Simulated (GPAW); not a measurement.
# Energy-loss spectra of AgI (Iodargyrite) at finite momentum

What would EELS show for AgI (Iodargyrite) at finite q? The cell comes from an older database entry, whose edges can differ from later determinations, mostly by under a per cent.

Method: DFT, PBE, plane-wave PAW (GPAW data sets), scalar-relativistic, RPA, finite momentum transfer, in GPAW 26.7.0.

The database entry behind the starting cell is an old determination (1935), so it need not match the best structure at ambient conditions.

## Step 1: The structure

Symmetry: P6_3mc, No. 186, hexagonal system. The conventional cell has a = 4.590 Å, b = 4.590 Å, c = 7.520 Å, α = 90.00°, β = 90.00°, γ = 120.00°. Nearest to I lie 4 Ag at 2.78 to 2.82 Å. Ag has 4 I at 2.78 to 2.82 Å nearest. Farther neighbours and most contacts between anions are not listed.

Coordinates:

```cif
data_structure
_symmetry_space_group_name_H-M 'P6_3mc'
_symmetry_Int_Tables_number 186
_cell_length_a 4.5900
_cell_length_b 4.5900
_cell_length_c 7.5200
_cell_angle_alpha 90.000
_cell_angle_beta 90.000
_cell_angle_gamma 120.000
_cell_volume 137.21
loop_
_atom_site_label
_atom_site_type_symbol
_atom_site_symmetry_multiplicity
_atom_site_Wyckoff_symbol
_atom_site_fract_x
_atom_site_fract_y
_atom_site_fract_z
_atom_site_occupancy
I1 I 2 b 0.33333 0.66667 0.50000 1
Ag1 Ag 2 b 0.33333 0.66667 0.13000 1
```

## Step 2: Ground state

First the ground state: is it a metal or has it a gap?

This step: DFT, PBE, plane-wave PAW (GPAW data sets), scalar-relativistic, ground state (GPAW 26.7.0).

Input file gs.py:

```python
from ase import Atoms
from ase.dft.bandgap import bandgap
from gpaw import GPAW, PW, FermiDirac

atoms = Atoms(['I', 'I', 'Ag', 'Ag'],
              cell=[[4.59000000, 0.00000000, 0.00000000],
                    [-2.29500000, 3.97505660, 0.00000000],
                    [0.00000000, 0.00000000, 7.52000000]],
              scaled_positions=[[0.33333333, 0.66666667, 0.50000000],
                                [0.66666667, 0.33333333, 0.00000000],
                                [0.33333333, 0.66666667, 0.13000000],
                                [0.66666667, 0.33333333, 0.63000000]],
              pbc=[True, True, True])
atoms.calc = GPAW(mode=PW(400), xc='PBE', kpts={'size': (6, 6, 3), 'gamma': True},
                  occupations=FermiDirac(0.05), maxiter=150, txt='gs.txt')
print('energy (eV)', atoms.get_potential_energy())
print('Fermi level (eV)', atoms.calc.get_fermi_level())
print('valence electrons', atoms.calc.get_number_of_electrons())
print('gap (eV)', bandgap(atoms.calc, output=None)[0])
print('direct gap (eV)', bandgap(atoms.calc, direct=True, output=None)[0])
atoms.calc.write('gs.gpw')
```

The run is started by

```bash
$ OMP_NUM_THREADS=1 python gs.py
```

Numbers of over 12 decimals in the logs are rounded to 6 here.

What it wrote:

```text
__  _  _
 | _ |_)|_||  |
 |__||  | ||/\| - 26.7.0

Versions:
  Python: 3.12.14
  ASE:    3.29.0
  Numpy:  2.5.5
  Scipy:  1.18.1
  Libxc:  7.0.0

Input parameters:
  mode=PW(ecut=400.0),
  kpts=MonkhorstPack(size=(6, 6, 3), gamma=True),
  maxiter=150,
  occupations=Occupations(name='fermi-dirac', width=0.05, fixmagmom=False),
  xc=XC(name='PBE')

Diagonalizing LCAO Hamiltonian
Converting LCAO to pw mode

            Ag
[...]
|         16 |         0.022 |     2.000 |
|         17 |         0.022 |     2.000 |
[...]
|         30 |         9.726 |     0.000 |
|         31 |        10.374 |     0.000 |

Gap: 1.371 eV
Transition (v -> c):
  (s=0, k=0, n=23, [0.00, 0.00, 0.00]) -> (s=0, k=0, n=24, [0.00, 0.00, 0.00])
No difference between direct/indirect transitions

--- standard output ---
energy (eV) -9.631497
Fermi level (eV) 3.728725
valence electrons 48.0
gap (eV) 1.371496
direct gap (eV) 1.371496
[key lines of the parts left out:]
Converged in 8 steps
Free energy:      -9.631497
dipole moment: (-0.000033, 0.000066, -39.912104)  # |e|*Ang
```

It took 40 s on 1 thread of Arm Neoverse V2, shared host; peak memory 0.21 GiB.

Numbers from this step:

* energy: -9.631 eV
* Fermi energy: 3.729 eV
* gap on the k-mesh: 1.371 eV
* direct gap on the mesh: 1.371 eV
* electrons: 48

There is a gap, 1.37 eV on this mesh (points off the mesh can give less).

## Step 3: Bands for the response

The response needs many more empty bands than the density does.

This step: DFT, PBE, plane-wave PAW (GPAW data sets), scalar-relativistic, bands at fixed density (GPAW 26.7.0).

Input file nscf.py:

```python
from ase.dft.bandgap import bandgap
from gpaw import GPAW, FermiDirac

calc = GPAW('gs.gpw').fixed_density(kpts={'size': (8, 8, 4), 'gamma': True}, nbands=93, convergence={'bands': 87},
                                    occupations=FermiDirac(0.001), txt='nscf.txt')
print('gap (eV)', bandgap(calc, output=None)[0])
print('direct gap (eV)', bandgap(calc, direct=True, output=None)[0])
print('top band over the Fermi level (eV)', min(calc.get_eigenvalues(kpt=k)[86] for k in range(len(calc.get_ibz_k_points()))) - calc.get_fermi_level())
calc.write('full.gpw', mode='all')
```

The run is started by

```bash
$ OMP_NUM_THREADS=1 python nscf.py
```

What it wrote:

```text
Diagonalizing LCAO Hamiltonian
Converting LCAO to pw mode
convergence criteria:
- Maximum integral of absolute [eigenst]ate change: 4e-08 eV^2 / valence electron
maximum number of iterations: 150

SCF iterations
|iter     |      energy | eigst |  dens |
|iter:   1||             | +3.46 |       |
|iter:   2||             | +2.25 |       |
|iter:   3||             | +1.27 |       |
[...]
|iter:  19||             | -7.02 |       |
|iter:  20||             | -7.23 |       |
|iter:  21||             | -7.44c|       |
SCF steps: 21
  __  _  _
 | _ |_)|_||  |
 |__||  | ||/\| - 26.7.0

Versions:
  Python: 3.12.14
  ASE:    3.29.0
  Numpy:  2.5.5
  Scipy:  1.18.1
  Libxc:  7.0.0

Input parameters:
  mode=PW(ecut=400.0),
  convergence={'bands': 87},
  gpts=array([24, 24, 35]),
  kpts=MonkhorstPack(size=(8, 8, 4), gamma=True),
  maxiter=150,
  nbands=93,
  occupations=Occupations(name='fermi-dirac', width=0.001, fixmagmom=False),
  parallel={},
  xc=XC(name='PBE')

--- standard output ---
gap (eV) 1.371496
direct gap (eV) 1.371496
top band over the Fermi level (eV) 30.346996
```

The job ended after 9.4 min (1 thread; peak memory 0.5 GiB).

## Step 4: Loss at finite momentum

The inverse dielectric function at finite momentum is what electrons and inelastic X-rays measure.

This step: DFT, PBE, plane-wave PAW (GPAW data sets), scalar-relativistic, RPA, finite momentum transfer (GPAW 26.7.0).

Input file eels.py:

```python
import numpy as np
from gpaw.response.df import DielectricFunction

df = DielectricFunction('full.gpw', frequencies={'type': 'nonlinear', 'domega0': 0.03, 'omega2': 8},
                        ecut=50,
                        eta=0.15,
                        nbands=87,
                        txt='df.txt')
for i, q_c in enumerate([[0.1250000000, 0.0000000000, 0.0000000000], [0.3750000000, 0.0000000000, 0.0000000000], [0.5000000000, 0.0000000000, 0.0000000000], [0.7500000000, 0.0000000000, 0.0000000000], [1.0000000000, 0.0000000000, 0.0000000000]]):
    df.get_eels_spectrum(xc='RPA', q_c=np.array(q_c), filename=f'eels_{i}.csv')
```

The run is started by

```bash
$ OMP_NUM_THREADS=1 python eels.py
```

What it wrote:

```text
Using integrator: PointIntegrator
NonLinearFrequencyDescriptor(from 0.000 to 88.070 eV, 529 points)
Nonperiodic BCs:  [False False False]
Using integrator: PointIntegrator
NonLinearFrequencyDescriptor(from 0.000 to 88.070 eV, 529 points)
Nonperiodic BCs:  [False False False]

Calculating chi0 body with:
    Ground state adapter containing:
    Number of spins: 1
    Number of kpoints: 256
    Number of irreducible kpoints: 78
    Number of completely occupied states: 24
    Number of partially occupied states: 24

    Linear response parametrization:
    q_c: [0.125, 0.0, 0.0]
    Number of frequency points: 529
    Planewave cutoff: 50.0
    Number of bands: 87
    Number of planewaves: 111
    Broadening (eta): 0.15

Integrating chi0 body.

Symmetries of q_c:
    Direct symmetries (Uq -> q): 1
    Indirect symmetries (TUq -> q): 0
In total 1 allowed symmetries.

  ( 1  0  0)
  ( 0  1  0)
  ( 0  0  1)

256 groups of equivalent kpoints. 0.0% reduction.

Integral kind: spectral function
```

The job ended after 7 min (1 thread; peak memory 0.58 GiB).

This step gave:

```
centre of weight of the strongest loss peak in the window : 17.24 eV
```

The loss function −Im 1/ε(q,E) has structure finer than the step of the table below, so its rows give means over 1 eV, whole bins alone (the curve runs from 0 to 29.9 eV). Peaks (eV: height): q = 0.20 Å⁻¹ 13.5: 1.07, 17.4: 1.10; q = 0.59 Å⁻¹ 16.5: 0.968; q = 0.79 Å⁻¹ 19.1: 0.909; q = 1.19 Å⁻¹ 21.0: 0.756.

The momentum lies along (0.87, 0.50, 0.00); shown as far as the bands summed reach, 30 eV. Loss function −Im 1/ε(q,E) against energy loss; means over each step:

```tsv
energy loss (eV)	q = 0.20 Å⁻¹	q = 0.59 Å⁻¹	q = 0.79 Å⁻¹	q = 1.19 Å⁻¹
1	0.00313	0.00147	0.00121	9.9e-4
2	0.0242	0.00390	0.00292	0.00320
3	0.0456	0.0159	0.00893	0.0108
4	0.0852	0.0473	0.0339	0.0289
5	0.127	0.105	0.0902	0.0779
6	0.150	0.132	0.118	0.0945
7	0.194	0.151	0.139	0.112
8	0.248	0.229	0.211	0.171
9	0.381	0.339	0.293	0.209
10	0.524	0.459	0.397	0.267
11	0.664	0.549	0.472	0.317
12	0.908	0.675	0.506	0.345
13	0.994	0.683	0.569	0.331
14	0.976	0.829	0.668	0.364
15	0.895	0.773	0.662	0.403
16	0.896	0.838	0.743	0.456
17	1.00	0.916	0.817	0.524
18	1.02	0.953	0.867	0.594
19	0.927	0.936	0.888	0.667
20	0.858	0.879	0.853	0.658
21	0.832	0.860	0.851	0.716
22	0.815	0.806	0.805	0.724
23	0.791	0.725	0.714	0.673
24	0.682	0.669	0.670	0.664
25	0.616	0.626	0.653	0.708
26	0.563	0.573	0.593	0.616
27	0.554	0.537	0.550	0.616
28	0.538	0.506	0.512	0.567
29	0.539	0.523	0.530	0.561
```

## Step 5: Loss with ALDA

The adiabatic LDA kernel adds short-range exchange and correlation to the response; in crystals it binds no excitons.

This step: DFT, PBE, plane-wave PAW (GPAW data sets), scalar-relativistic, linear-response TDDFT with the ALDA kernel, finite momentum transfer (GPAW 26.7.0).

Input file eels.py:

```python
import numpy as np
from gpaw.response.df import DielectricFunction

df = DielectricFunction('full.gpw', frequencies={'type': 'nonlinear', 'domega0': 0.03, 'omega2': 8},
                        ecut=50,
                        eta=0.15,
                        nbands=87,
                        txt='df.txt')
for i, q_c in enumerate([[0.2500000000, 0.0000000000, 0.0000000000], [0.5000000000, 0.0000000000, 0.0000000000]]):
    df.get_eels_spectrum(xc='ALDA', q_c=np.array(q_c), filename=f'eels_{i}.csv')
```

The run is started by

```bash
$ OMP_NUM_THREADS=1 python eels.py
```

What it wrote:

```text
Using integrator: PointIntegrator
NonLinearFrequencyDescriptor(from 0.000 to 88.070 eV, 529 points)
Nonperiodic BCs:  [False False False]
Using integrator: PointIntegrator
NonLinearFrequencyDescriptor(from 0.000 to 88.070 eV, 529 points)
Nonperiodic BCs:  [False False False]

Calculating chi0 body with:
    Ground state adapter containing:
    Number of spins: 1
    Number of kpoints: 256
    Number of irreducible kpoints: 78
    Number of completely occupied states: 24
    Number of partially occupied states: 24

    Linear response parametrization:
    q_c: [0.25, 0.0, 0.0]
    Number of frequency points: 529
    Planewave cutoff: 50.0
    Number of bands: 87
    Number of planewaves: 109
    Broadening (eta): 0.15

Integrating chi0 body.

Symmetries of q_c:
    Direct symmetries (Uq -> q): 1
    Indirect symmetries (TUq -> q): 0
In total 1 allowed symmetries.

  ( 1  0  0)
  ( 0  1  0)
  ( 0  0  1)

256 groups of equivalent kpoints. 0.0% reduction.

Integral kind: spectral function
```

Wall time 3.3 min (1 thread); peak memory 1.3 GiB.

This step gave:

| Quantity | Value |
| --- | --- |
| centre of weight of the strongest loss peak in the window | 17.66 eV |

The momentum lies along (0.87, 0.50, 0.00); shown as far as the bands summed reach, 30 eV. Loss function −Im 1/ε(q,E) against energy loss; read off at these points:

```tsv
energy loss (eV)	q = 0.40 Å⁻¹	q = 0.79 Å⁻¹
0.0	0	0
1.0	0.00195	0.00132
2.0	0.00672	0.00311
3.0	0.0356	0.00916
4.0	0.0612	0.0370
5.0	0.129	0.120
6.0	0.141	0.126
7.0	0.150	0.156
8.0	0.243	0.245
9.0	0.369	0.304
10.0	0.519	0.412
11.0	0.635	0.514
12.0	0.885	0.554
12.2	0.905	0.549
13.0	0.809	0.598
13.5	0.975	0.727
14.0	0.943	0.735
15.0	0.897	0.699
16.0	0.944	0.785
17.0	0.996	0.834
17.4	1.12	0.874
18.0	1.04	0.931
19.0	1.00	0.966
20.0	0.913	0.914
21.0	0.915	0.907
22.0	0.833	0.837
23.0	0.765	0.722
24.0	0.694	0.697
25.0	0.619	0.669
26.0	0.580	0.608
27.0	0.563	0.571
28.0	0.528	0.515
29.0	0.543	0.557
```

The loss function −Im 1/ε(q,E) (q = 0.40 Å⁻¹) has its highest peak at 17.4 eV.

## Step 6: Outcome

| Property | Result |
| --- | --- |
| centre of weight of the strongest loss peak in the window (loss at finite momentum, q = 0.20 per Å) | 17.2 eV |
| centre of weight of the strongest loss peak in the window (loss with ALDA, q = 0.40 per Å) | 17.7 eV |

In words: At q = 0.20 Å⁻¹ the loss function has distinct maxima near 12.3 eV, 13.5 eV, 17.4 eV and 19.3 eV. Heights and fine structure depend on the k-mesh and the broadening typed. Spin-orbit coupling is left out although heavy atoms are present. The window ends at 30 eV, and stronger loss can lie above it. Excitons are missing, and the PBE gap shifts the onset of loss. Besides steps told in other documents, this task had 1 run with a known fault of program or setting; those not told in a step above aren't shown.

[Machine, clock and banner lines and Python warnings are left out of the logs.]

[Logs are printed without paths, hosts, clocks, repeated set-up lines and the standing remarks that a program may print on its own settings, such as how far it seeks lower states.]

[Hosts, paths, dates, database ids (printed as entryN), source tags and the programs' standing remarks are cut or masked in the printed files.]
